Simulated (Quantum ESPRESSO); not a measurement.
# Angle-resolved view of monolayer T-ZrS2, part 2 of 5

Wanted: the bands by layer, the work function or ionisation potential, and valence spectra of monolayer T-ZrS2.

Quantum ESPRESSO 7.5; DFT, PBEsol, plane waves, ultrasoft GBRV pseudopotentials, scalar-relativistic (the session's first sound run).

So far, gap on the k-mesh (eV): step 2 (relaxing the atoms) 1.03.

## 3. Self-consistent run

The self-consistent run comes first.

The input, scf.in:

```
&control
  calculation = 'scf'
  prefix = 'pes'
  outdir = './tmp'
  pseudo_dir = './pp'
  tprnfor = .true.
/
&system
  ibrav = 0
  nat = 3
  ntyp = 2
  ecutwfc = 40.0
  ecutrho = 200.0
  occupations = 'smearing'
  nbnd = 20
  smearing = 'fd'
  degauss = 0.00147
/
&electrons
  conv_thr = 1.8e-08
  mixing_beta = 0.3
  electron_maxstep = 120
  mixing_mode = 'local-TF'
/
ATOMIC_SPECIES
S 32.0600 s_pbesol_v1.4.uspp.F.UPF
Zr 91.2240 zr_pbesol_v1.uspp.F.UPF
CELL_PARAMETERS angstrom
 3.629999010 0.000000000 0.000000000
 -1.814999510 3.143669900 0.000000000
 0.000000000 0.000000000 17.915638700
ATOMIC_POSITIONS crystal
S 0.333333330 0.666666670 0.580689330
Zr 0.000000000 0.000000000 0.500000000
S 0.666666670 0.333333330 0.419310670
K_POINTS automatic
12 12 1 0 0 0
```

On the command line:

```
$ OMP_NUM_THREADS=1 mpirun -n 4 pw.x -nk 4 -in scf.in > scf.out
```

What it wrote:

```text
[banner, memory and clock lines left out]
Program PWSCF v.7.5 starts

          URL

     Message from routine setup:
     using ibrav=0 with symmetry is DISCOURAGED, use correct ibrav instead

     G-vector sticks info

     bravais-lattice index     =            0
     lattice parameter (alat)  =       6.8597  a.u.
     unit-cell volume          =    1379.6608 (a.u.)^3
     number of atoms/cell      =            3
     number of atomic types    =            2
     number of electrons       =        24.00
     number of Kohn-Sham states=           20
     kinetic-energy cutoff     =      40.0000  Ry
     charge density cutoff     =     200.0000  Ry
     scf convergence threshold =      1.8E-08
     mixing beta               =       0.3000
     number of iterations used =            8  local-TF  mixing
     Exchange-correlation= SLA  PW   PSX  PSC
                           (   1   4  10   8   0   0   0)

     celldm(1)=   6.859704  celldm(2)=   0.000000  celldm(3)=   0.000000
     celldm(4)=   0.000000  celldm(5)=   0.000000  celldm(6)=   0.000000

     crystal axes: (cart. coord. in units of alat)
               a(1) = (   1.000000   0.000000   0.000000 )
               a(2) = (  -0.500000   0.866025   0.000000 )
               a(3) = (   0.000000   0.000000   4.935439 )

     reciprocal axes: (cart. coord. in units 2 pi/alat)
               b(1) = (  1.000000  0.577351 -0.000000 )
               b(2) = (  0.000000  1.154701  0.000000 )
               b(3) = (  0.000000 -0.000000  0.202616 )

     PseudoPot. # 1 for S  read from file:
     ./pp/s_pbesol_v1.4.uspp.F.UPF
     Pseudo is Ultrasoft + core correction, Zval =  6.0
     Generated by new atomic code, or converted to UPF format
     Using radial grid of  907 points,  6 beta functions with:
                l(1) =   0
                l(2) =   0
                l(3) =   1
                l(4) =   1
                l(5) =   2
                l(6) =   2
     Q(r) pseudized with  8 coefficients,  rinner =    1.300   1.300   1.300
                                                       1.300   1.300

     PseudoPot. # 2 for Zr read from file:
     ./pp/zr_pbesol_v1.uspp.F.UPF
     Pseudo is Ultrasoft + core correction, Zval = 12.0
     Generated by new atomic code, or converted to UPF format
     Using radial grid of  887 points,  6 beta functions with:
                l(1) =   0
                l(2) =   0
                l(3) =   1
                l(4) =   1
                l(5) =   2
                l(6) =   2
     Q(r) pseudized with  6 coefficients,  rinner =    1.200   1.200   1.200
                                                       1.200   1.200

     atomic species   valence    mass     pseudopotential
     S                 6.00    32.06000     S ( 1.00)
     Zr               12.00    91.22400     Zr( 1.00)

     12 Sym. Ops., with inversion, found

   Cartesian axes

     site n.     atom                  positions (alat units)
         1        S      tau(   1) = (  -0.0000000   0.5773500   2.8659568  )
         2        Zr     tau(   2) = (   0.0000000   0.0000000   2.4677195  )
         3        S      tau(   3) = (   0.5000000   0.2886750   2.0694822  )

     number of k points=    19  Fermi-Dirac smearing, width (Ry)=  0.0015
                       cart. coord. in units 2pi/alat
        k(    1) = (   0.0000000   0.0000000   0.0000000), wk =   0.0138889
        k(    2) = (   0.0000000   0.0962251   0.0000000), wk =   0.0833333
        k(    3) = (   0.0000000   0.1924502   0.0000000), wk =   0.0833333
        k(    4) = (   0.0000000   0.2886753   0.0000000), wk =   0.0833333
        k(    5) = (   0.0000000   0.3849004   0.0000000), wk =   0.0833333
        k(    6) = (   0.0000000   0.4811254   0.0000000), wk =   0.0833333
        k(    7) = (   0.0000000  -0.5773505   0.0000000), wk =   0.0416667
        k(    8) = (   0.0833333   0.1443376   0.0000000), wk =   0.0833333
        k(    9) = (   0.0833333   0.2405627   0.0000000), wk =   0.1666667
        k(   10) = (   0.0833333   0.3367878   0.0000000), wk =   0.1666667
        k(   11) = (   0.0833333   0.4330129   0.0000000), wk =   0.1666667
        k(   12) = (   0.0833333   0.5292380   0.0000000), wk =   0.1666667
        k(   13) = (   0.1666667   0.2886753   0.0000000), wk =   0.0833333
        k(   14) = (   0.1666667   0.3849004   0.0000000), wk =   0.1666667
        k(   15) = (   0.1666667   0.4811254   0.0000000), wk =   0.1666667
        k(   16) = (   0.1666667   0.5773505   0.0000000), wk =   0.0833333
        k(   17) = (   0.2500000   0.4330129   0.0000000), wk =   0.0833333
        k(   18) = (   0.2500000   0.5292380   0.0000000), wk =   0.1666667
        k(   19) = (   0.3333333   0.5773505   0.0000000), wk =   0.0277778

     Dense  grid:    65961 G-vectors     FFT dimensions: (  32,  32, 160)

     Smooth grid:    47111 G-vectors     FFT dimensions: (  27,  27, 144)

     Initial potential from superposition of free atoms

     starting charge      23.9980, renormalised to      24.0000

     negative rho (up, down):  6.071E-02 0.000E+00
     Starting wfcs are   21 randomized atomic wfcs

     per-process dynamical memory:    54.7 Mb

     Self-consistent Calculation

     iteration #  1     ecut=    40.00 Ry     beta= 0.30
     Davidson diagonalization with overlap
     ethr =  1.00E-02,  avg # of iterations =  5.5

     Threshold (ethr) on eigenvalues was too large:
     Diagonalizing with lowered threshold

     Davidson diagonalization with overlap
     ethr =  6.99E-04,  avg # of iterations =  2.1

     negative rho (up, down):  6.045E-02 0.000E+00

     total energy              =    -147.52561741 Ry
     estimated scf accuracy    <       0.17411782 Ry

     iteration #  2     ecut=    40.00 Ry     beta= 0.30
     Davidson diagonalization with overlap
     ethr =  7.25E-04,  avg # of iterations =  1.1

     negative rho (up, down):  6.098E-02 0.000E+00

     total energy              =    -147.48340694 Ry
     estimated scf accuracy    <       0.09965314 Ry

     iteration #  3     ecut=    40.00 Ry     beta= 0.30
     Davidson diagonalization with overlap
     ethr =  4.15E-04,  avg # of iterations =  5.7

     negative rho (up, down):  6.216E-02 0.000E+00

     total energy              =    -147.49834477 Ry
     estimated scf accuracy    <       0.01200040 Ry

     iteration #  4     ecut=    40.00 Ry     beta= 0.30
     Davidson diagonalization with overlap
     ethr =  5.00E-05,  avg # of iterations =  6.6

     negative rho (up, down):  6.341E-02 0.000E+00

     total energy              =    -147.49682591 Ry
     estimated scf accuracy    <       0.00696369 Ry

     iteration #  5     ecut=    40.00 Ry     beta= 0.30
     Davidson diagonalization with overlap
     ethr =  2.90E-05,  avg # of iterations =  3.9

     negative rho (up, down):  6.293E-02 0.000E+00

     total energy              =    -147.49764180 Ry
     estimated scf accuracy    <       0.00140558 Ry

     iteration #  6     ecut=    40.00 Ry     beta= 0.30
     Davidson diagonalization with overlap
     ethr =  5.86E-06,  avg # of iterations =  6.5

     negative rho (up, down):  6.286E-02 0.000E+00

     total energy              =    -147.49736921 Ry
     estimated scf accuracy    <       0.00099384 Ry

     iteration #  7     ecut=    40.00 Ry     beta= 0.30
     Davidson diagonalization with overlap
     ethr =  4.14E-06,  avg # of iterations =  7.1

     negative rho (up, down):  6.295E-02 0.000E+00

     total energy              =    -147.49754114 Ry
     estimated scf accuracy    <       0.00059573 Ry

     iteration #  8     ecut=    40.00 Ry     beta= 0.30
     Davidson diagonalization with overlap
     ethr =  2.48E-06,  avg # of iterations =  6.1

     negative rho (up, down):  6.513E-02 0.000E+00

     total energy              =    -147.49725828 Ry
     estimated scf accuracy    <       0.00102090 Ry

     iteration #  9     ecut=    40.00 Ry     beta= 0.30
     Davidson diagonalization with overlap
     ethr =  2.48E-06,  avg # of iterations =  8.9

     negative rho (up, down):  6.371E-02 0.000E+00

     total energy              =    -147.49745218 Ry
     estimated scf accuracy    <       0.00009366 Ry

     iteration # 10     ecut=    40.00 Ry     beta= 0.30
     Davidson diagonalization with overlap
     ethr =  3.90E-07,  avg # of iterations =  7.6

     negative rho (up, down):  6.345E-02 0.000E+00

     total energy              =    -147.49745065 Ry
     estimated scf accuracy    <       0.00006930 Ry

     iteration # 11     ecut=    40.00 Ry     beta= 0.30
     Davidson diagonalization with overlap
     ethr =  2.89E-07,  avg # of iterations =  3.9

     negative rho (up, down):  6.299E-02 0.000E+00

     total energy              =    -147.49745999 Ry
     estimated scf accuracy    <       0.00000178 Ry

     iteration # 12     ecut=    40.00 Ry     beta= 0.30
     Davidson diagonalization with overlap
     ethr =  7.41E-09,  avg # of iterations =  7.1

     negative rho (up, down):  6.304E-02 0.000E+00

     total energy              =    -147.49746131 Ry
     estimated scf accuracy    <       0.00000024 Ry

     iteration # 13     ecut=    40.00 Ry     beta= 0.30
     Davidson diagonalization with overlap
     ethr =  9.80E-10,  avg # of iterations =  3.5

     negative rho (up, down):  6.305E-02 0.000E+00

     total energy              =    -147.49746140 Ry
     estimated scf accuracy    <       0.00000016 Ry

     iteration # 14     ecut=    40.00 Ry     beta= 0.30
     Davidson diagonalization with overlap
     ethr =  6.54E-10,  avg # of iterations =  2.0

     negative rho (up, down):  6.305E-02 0.000E+00

     End of self-consistent calculation

          k = 0.0000 0.0000 0.0000 (  5805 PWs)   bands (ev):

   -50.6459 -28.7657 -28.5945 -28.5945 -14.4740 -13.2513  -5.8363  -4.6501
    -4.6501  -2.8681  -1.9459  -1.9459  -0.3194  -0.3194   0.6215   3.3738
     3.3738   3.5922   4.0416   4.3158

          k = 0.0000 0.0962 0.0000 (  5832 PWs)   bands (ev):

   -50.6444 -28.7612 -28.6153 -28.5989 -14.3979 -13.2630  -5.7433  -4.8149
    -4.6045  -2.6865  -2.4425  -2.1657  -0.2445  -0.0522   0.7289   2.9732
     3.3227   3.7921   4.2577   4.6461

          k = 0.0000 0.1925 0.0000 (  5870 PWs)   bands (ev):

   -50.6403 -28.7490 -28.6714 -28.6109 -14.1866 -13.2932  -5.4939  -5.0907
    -4.4932  -3.4119  -2.5510  -2.4189  -0.3160   0.4576   1.0025   2.5757
     3.2557   4.2512   4.6640   5.0868

          k = 0.0000 0.2887 0.0000 (  5874 PWs)   bands (ev):

   -50.6347 -28.7494 -28.7296 -28.6273 -13.8959 -13.3206  -5.4156  -5.0448
    -4.3898  -4.3150  -2.8362  -2.4455  -0.5243   0.9151   1.2980   2.6853
     3.3109   4.8007   5.1515   5.6382

          k = 0.0000 0.3849 0.0000 (  5910 PWs)   bands (ev):

   -50.6290 -28.8222 -28.7141 -28.6435 -13.6572 -13.2707  -5.7164  -5.0401
    -4.4289  -4.3687  -2.9369  -2.7867  -0.7209   1.2343   1.5512   3.3303
     3.5008   4.9310   5.6173   5.9015

          k = 0.0000 0.4811 0.0000 (  5910 PWs)   bands (ev):

   -50.6249 -28.8757 -28.7017 -28.6554 -13.5948 -13.0989  -6.1747  -4.9497
    -4.4083  -4.2337  -3.1083  -2.9180  -0.8520   1.4362   1.7545   3.6990
     4.1655   4.5281   5.3354   6.4934

          k = 0.0000-0.5774 0.0000 (  5918 PWs)   bands (ev):

   -50.6234 -28.8951 -28.6971 -28.6597 -13.5928 -13.0089  -6.3669  -4.7908
    -4.4323  -4.3051  -3.1628  -2.8962  -0.9030   1.5120   1.8408   3.7803
     4.2866   4.6187   5.2482   6.5338

          k = 0.0833 0.1443 0.0000 (  5845 PWs)   bands (ev):

   -50.6416 -28.7528 -28.6527 -28.6082 -14.2538 -13.2843  -5.5664  -5.0242
    -4.5389  -3.0573  -2.5694  -2.4656   0.0175   0.0248   0.9574   2.7134
     3.1380   4.1336   4.5415   4.9739

          k = 0.0833 0.2406 0.0000 (  5884 PWs)   bands (ev):

[...]
3.0264   4.6238   5.0084   5.5150

          k = 0.0833 0.3368 0.0000 (  5891 PWs)   bands (ev):

[...]
3.3374   5.1830   5.4947   6.0239

          k = 0.0833 0.4330 0.0000 (  5911 PWs)   bands (ev):

[...]
3.9681   5.0807   5.7292   6.1099

          k = 0.0833 0.5292 0.0000 (  5898 PWs)   bands (ev):

[...]
4.4904   4.7249   5.4352   6.8342

          k = 0.1667 0.2887 0.0000 (  5893 PWs)   bands (ev):

[...]
3.2158   5.1376   5.5152   6.0614

          k = 0.1667 0.3849 0.0000 (  5915 PWs)   bands (ev):

[...]
3.8547   5.6850   5.9540   6.4166

          k = 0.1667 0.4811 0.0000 (  5901 PWs)   bands (ev):

[...]
4.2862   5.5250   6.0163   6.5538

          k = 0.1667 0.5774 0.0000 (  5899 PWs)   bands (ev):

   -50.6221 -28.8686 -28.7084 -28.6936 -13.4611 -13.0784  -6.0438  -5.1322
    -4.2590  -4.1324  -3.7985  -3.2294  -0.1672   1.4246   1.5057   3.1954
     4.3166   5.3805   5.9781   7.1601

          k = 0.2500 0.4330 0.0000 (  5925 PWs)   bands (ev):

   -50.6234 -28.8369 -28.7213 -28.6962 -13.3442 -13.2792  -5.6167  -5.2810
    -4.4464  -4.0699  -4.0258  -3.0861   0.2936   0.8047   1.6399   2.8620
     4.1974   6.1448   6.2170   6.6184

          k = 0.2500 0.5292 0.0000 (  5905 PWs)   bands (ev):

   -50.6213 -28.8389 -28.7510 -28.6915 -13.3367 -13.1674  -5.6760  -5.2714
    -4.6649  -4.0003  -3.8978  -3.3619   0.2814   1.1225   1.4661   3.0885
     4.0109   6.2227   6.5458   6.8744

          k = 0.3333 0.5774 0.0000 (  5889 PWs)   bands (ev):

   -50.6206 -28.8011 -28.8010 -28.6894 -13.2313 -13.2313  -5.3172  -5.3172
    -5.1581  -3.8348  -3.8348  -3.5736   0.4431   1.2365   1.2365   3.4691
     3.4691   6.6756   7.1576   7.1577

     the Fermi energy is    -1.5072 ev

!    total energy              =    -147.49746142 Ry
     estimated scf accuracy    <       0.00000001 Ry
     smearing contrib. (-TS)   =      -0.00000000 Ry
     internal energy E=F+TS    =    -147.49746142 Ry

     The total energy is F=E-TS. E is the sum of the following terms:
     one-electron contribution =    -626.40554869 Ry
     hartree contribution      =     313.58876736 Ry
     xc contribution           =     -34.39499054 Ry
     ewald contribution        =     199.71431045 Ry

     convergence has been achieved in  14 iterations

     negative rho (up, down):  6.305E-02 0.000E+00

     Forces acting on atoms (cartesian axes, Ry/au):

     atom    1 type  1   force =     0.00000000    0.00000000    0.00125789
     atom    2 type  2   force =     0.00000000    0.00000000    0.00000000
     atom    3 type  1   force =     0.00000000    0.00000000   -0.00125789

     Total force =     0.001779     Total SCF correction =     0.000019

     XML data file, charge density, pseudopotentials, collected wavefunctions

                                        0.00s GPU  (     519 calls)
```

Run time: 64 s. Hardware: 4 MPI ranks of Intel Xeon at 2.50GHz (Skylake/Cascade Lake), shared host; 4.3 min of CPU time.

This step gave:

| Item | Value |
| --- | --- |
| free energy | -2006.8052 eV |
| Fermi energy | -1.507 eV |
| gap on the k-mesh | 1.043 eV |

## 4. Planar potential and vacuum level

pp.x writes the bare plus Hartree potential and average.x takes its planar mean, whose flat part in the vacuum is the vacuum level.

The input, pp.in:

```
&inputpp
  prefix = 'pes'
  outdir = './tmp'
  filplot = 'v.dat'
  plot_num = 11
/
```

The input, average.in:

```
1
v.dat
1.0
400
3
3.779
```

On the command line:

```
$ OMP_NUM_THREADS=1 pp.x -in pp.in > pp.out
$ OMP_NUM_THREADS=1 average.x < average.in > average.out
```

What it wrote:

```text
[banner, memory and clock lines left out]
Program POST-PROC v.7.5 starts

          URL

     ./tmp/pes.save/

     IMPORTANT: XC functional enforced from input :
     Exchange-correlation= PBESOL
                           (   1   4  10   8   0   0   0)
     Any further DFT definition will be discarded
     Please, verify this is what you really want

     G-vector sticks info

     negative rho (up, down):  6.305E-02 0.000E+00

     Calling punch_plot, plot_num =  11
     Writing data to file  v.dat
     Message from routine chdens:
     namelist plot not found or invalid, exiting
```

It took 5.3 s on 1 MPI rank.

This step gave:

| Quantity | Value |
| --- | --- |
| ionisation potential, upper face | 6.380 eV |
| upper vacuum level less the lowest empty level (Kohn–Sham affinity) | 5.337 eV |
| ionisation potential, lower face | 6.380 eV |

From the valence-band maximum. The planar mean, electrostatic potential by z:

```tsv
z (Å)	planar mean, electrostatic potential (eV)
0.0	6.38
0.5	6.38
1.0	6.38
1.5	6.38
2.0	6.38
2.5	6.38
3.0	6.38
3.5	6.38
4.0	6.38
4.5	6.38
5.0	6.37
5.5	6.31
6.0	6.06
6.5	4.75
7.0	-1.22
7.5	-9.17
8.0	-6.30
8.5	-11.7
9.0	-20.2
9.5	-9.57
10.0	-7.08
10.5	-8.57
11.0	0.413
11.5	5.14
12.0	6.13
12.5	6.33
13.0	6.37
13.5	6.38
14.0	6.38
14.5	6.38
15.0	6.38
15.5	6.38
16.0	6.38
16.5	6.38
17.0	6.38
17.5	6.38
```

[end of part 2 of 5]

[Logs are printed without paths, hosts, clocks, repeated set-up lines and the standing remarks that a program may print on its own settings, such as how far it seeks lower states.]

[Hosts, paths, dates, database ids (printed as entryN), source tags and the programs' standing remarks are cut or masked in the printed files.]

[Maps of the electrostatic potential energy from the unnamed code leave out the sawtooth potential of an applied field or a dipole correction, so their vacuum need not be flat; work functions include it.]
